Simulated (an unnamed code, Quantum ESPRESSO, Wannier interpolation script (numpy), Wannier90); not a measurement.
# GaBi: intrinsic spin Hall effect, part 2 of 2

Aim: the intrinsic spin Hall conductivity of GaBi and its change with filling.

unnamed code; PBE, plane waves, spinors with spin–orbit coupling; Wannier interpolation.

So far. Step 2 (SCF on spinors): The run, held to time reversal, converged; its Fermi energy lies at 7.53 eV on this program's zero.

## Step 5: A variant

Level of this step: Wannier interpolation of PBE plane-wave DFT on spinors with spin-orbit coupling, PAW potentials; rigid bands, intrinsic parts (Wannier interpolation script (numpy)).

One choice of the model is changed to see whether the results hang on it: another start of the spread descent.

berry.in reads:

```
seed = w
model = projections
fermi_energy = 7.53359
temperature = 300
threads = 2
electrons = 8
meshes = 28 28 28  56 56 56
reduce_mesh = true
outer_window = -4.69 18.86
frozen_window = -4.69 10.33
subspace_iterations = 15
spread_steps = 150
broadening = 0.1
start = sp3
bands_file = bands.tsv
path = 0 0 0  -0.5 -0.5 0  -0.375 -0.375 0.25  -0.375 -0 0.375  0 0 0  0 0 0.5
check_window = 1.5
```

On the command line:

```sh
$ python berry.py berry.in
```

What it wrote:

```text
Wannier interpolation of Berry-phase quantities

 bands 50, functions 16, k-points 64 (4 4 4), neighbours 8
 states in the outer window: 24 to 28; frozen: 9 to 12
 subspace: Omega_I = 27.1966 A^2 after 15 iterations; least singular value of the projections 3.92e-01; spread descent 101 steps; share on the trial orbitals 0.9849
 total spread 31.2433 A^2
   n      centre (A)                     spread (A^2)
   1    2.0703    2.0703    2.0702     1.9557
   2    2.0703    2.0703    2.0702     1.9557
   3    1.1124    1.1124    2.0702     1.9557
   4    1.1124    1.1124    2.0702     1.9557
   5    2.0702    1.1124    1.1124     1.9558
   6    2.0702    1.1124    1.1124     1.9558
[...]
sums are averaged over 48 operations of the point group (24 with time reversal)
 Fermi level of the model for 8 electrons at 300 K: 7.7451 eV (+212 meV from the typed one)

 bands on the path within 1.5 eV of the Fermi level: miss against the run's own, r.m.s. 60.3 meV, largest 200 meV (482 levels)
 model ready after 2 s

 anomalous Hall conductivity at the Fermi level (S/cm)
   mesh            T = 0: yz          zx          xy    |  T: yz          zx          xy       seconds   points summed
   28   28   28          0.0         0.0         0.0  |         0.0         0.0         0.0       4.1     21952
   56   56   56          0.0         0.0         0.0  |         0.0         0.0         0.0       1.3      6656
 mesh 28 28 28: spin Hall z:xy x:yz y:zx      67.0      67.0      67.0; orbital   -1051.3   -1051.3   -1051.3; Nernst   0.000   0.000   0.000
 mesh 56 56 56: spin Hall z:xy x:yz y:zx      78.7      78.7      78.7; orbital   -1036.7   -1036.7   -1036.7; Nernst   0.000   0.000   0.000
 largest part removed by the averaging on the shifted mesh 28 28 28 (noise of model and mesh): ahc 2, shc 36, ohc 28

 at the Fermi level, T = 300 K: states below 8.000, density of states 0.206 /eV a cell
[...]
plasma energies xx yy zz (eV):    2.471    2.471    2.471
[...]
spin Hall conductivity ((hbar/e) S/cm); rows current, columns field
   x         0.0        0.0        0.0
             0.0        0.0       78.7
             0.0      -78.7        0.0
   y         0.0        0.0      -78.7
             0.0        0.0        0.0
            78.7        0.0        0.0
   z         0.0       78.7        0.0
           -78.7        0.0        0.0
             0.0        0.0        0.0
 orbital (atom-centred) Hall conductivity ((hbar/e) S/cm); rows current, columns field
   x         0.0        0.0        0.0
             0.0        0.0    -1036.7
             0.0     1036.7        0.0
   y         0.0        0.0     1036.7
             0.0        0.0        0.0
         -1036.7        0.0        0.0
   z         0.0    -1036.7        0.0
          1036.7        0.0        0.0
             0.0        0.0        0.0
[...]
done after 8 s
```

Run time: 8.1 s. Hardware: 2 threads of Arm Neoverse V2, shared host; peak memory 0.15 GiB; 14 s of CPU time.

Read from the output:

```yaml
gauge_invariant_spread: 27.20 Å²
miss_along_the_path_near_the_fermi_energy_r_m_s: 0.06030 eV
miss_along_the_path_near_the_fermi_energy_largest: 0.1999 eV
total_spread: 31.24 Å²
```

The miss along the path goes from 50 to 60 meV r.m.s. That is beyond the limits, so its sums don't count.

## Step 6: Another try

One choice of the model is changed to see whether the results hang on it: a narrow outer window.

berry.in: that of step 5 with these lines changed.

```diff
@@ -8,3 +8,2 @@
 reduce_mesh = true
-outer_window = -4.69 18.86
 frozen_window = -4.69 10.33
@@ -12,4 +11,5 @@
 spread_steps = 150
+start = atomic
 broadening = 0.1
-start = sp3
+outer_window = -4.69 16.30
 bands_file = bands.tsv
```

On the command line:

```sh
$ python berry.py berry.in
```

What it wrote:

```text
Wannier interpolation of Berry-phase quantities

 bands 50, functions 16, k-points 64 (4 4 4), neighbours 8
 states in the outer window: 16 to 22; frozen: 9 to 12
 subspace: Omega_I = 32.0003 A^2 after 15 iterations; least singular value of the projections 2.13e-01; spread descent 16 steps; share on the trial orbitals 0.9883
 total spread 47.4292 A^2
   n      centre (A)                     spread (A^2)
   1    1.5913    1.5913    1.5913     1.7492
   2    1.5913    1.5913    1.5913     1.7492
   3    1.5913    1.5913    1.5913     3.5482
   4    1.5913    1.5913    1.5913     3.5482
   5    1.5913    1.5913    1.5913     3.5473
   6    1.5913    1.5913    1.5913     3.5473
[...]
sums are averaged over 48 operations of the point group (24 with time reversal)
 Fermi level of the model for 8 electrons at 300 K: 7.7250 eV (+191 meV from the typed one)

 bands on the path within 1.5 eV of the Fermi level: miss against the run's own, r.m.s. 75.1 meV, largest 291 meV (484 levels)
 model ready after 1 s

 anomalous Hall conductivity at the Fermi level (S/cm)
   mesh            T = 0: yz          zx          xy    |  T: yz          zx          xy       seconds   points summed
   28   28   28          0.0         0.0         0.0  |         0.0         0.0         0.0       4.1     21952
   56   56   56          0.0         0.0         0.0  |         0.0         0.0         0.0       1.3      6656
 mesh 28 28 28: spin Hall z:xy x:yz y:zx      46.6      46.6      46.6; orbital    -975.9    -975.9    -975.9; Nernst   0.000   0.000   0.000
 mesh 56 56 56: spin Hall z:xy x:yz y:zx      45.2      45.2      45.2; orbital    -985.2    -985.2    -985.2; Nernst   0.000   0.000   0.000
 largest part removed by the averaging on the shifted mesh 28 28 28 (noise of model and mesh): ahc 2, shc 35, ohc 53

 at the Fermi level, T = 300 K: states below 8.001, density of states 0.180 /eV a cell
[...]
plasma energies xx yy zz (eV):    2.332    2.332    2.332
[...]
spin Hall conductivity ((hbar/e) S/cm); rows current, columns field
   x         0.0        0.0        0.0
             0.0        0.0       45.2
             0.0      -45.2        0.0
   y         0.0        0.0      -45.2
             0.0        0.0        0.0
            45.2        0.0        0.0
   z         0.0       45.2        0.0
           -45.2        0.0        0.0
             0.0        0.0        0.0
 orbital (atom-centred) Hall conductivity ((hbar/e) S/cm); rows current, columns field
   x         0.0        0.0        0.0
             0.0        0.0     -985.2
             0.0      985.2        0.0
   y         0.0        0.0      985.2
             0.0        0.0        0.0
          -985.2        0.0        0.0
   z         0.0     -985.2        0.0
           985.2        0.0        0.0
             0.0        0.0        0.0
[...]
done after 7 s
```

Wall time 7 s (2 threads); peak memory 0.16 GiB; 12 s of CPU time.

Read from the output:

- gauge-invariant spread: 32.00 Å²
- miss along the path near the Fermi energy, r.m.s.: 0.07513 eV
- miss along the path near the Fermi energy, largest: 0.2908 eV
- total spread: 47.43 Å²

The miss along the path goes from 50 to 75 meV r.m.s. That is beyond the limits, so its sums don't count.

## Step 7: Outcome

```yaml
hall_conductivities: none obtained
```

No Hall value is taken from this chain: the model missed its limits, as told above.

[Logs and program files are shortened in this print: banners, set-up blocks, solver, clock and traceback lines can be left out without a mark of their own.]

[Logs are printed without paths, hosts, clocks, repeated set-up lines and the standing remarks that a program may print on its own settings, such as how far it seeks lower states.]

[Hosts, paths, dates, database ids (printed as entryN), source tags and the programs' standing remarks are cut or masked in the printed files.]

[Where a cell is said to come from a database of computed structures, the database is the Materials Project.]

[Lattice constants of own cells that a recipe calls measured were typed without a cited source.]

[This study's Quantum ESPRESSO runs used version 7.5.]
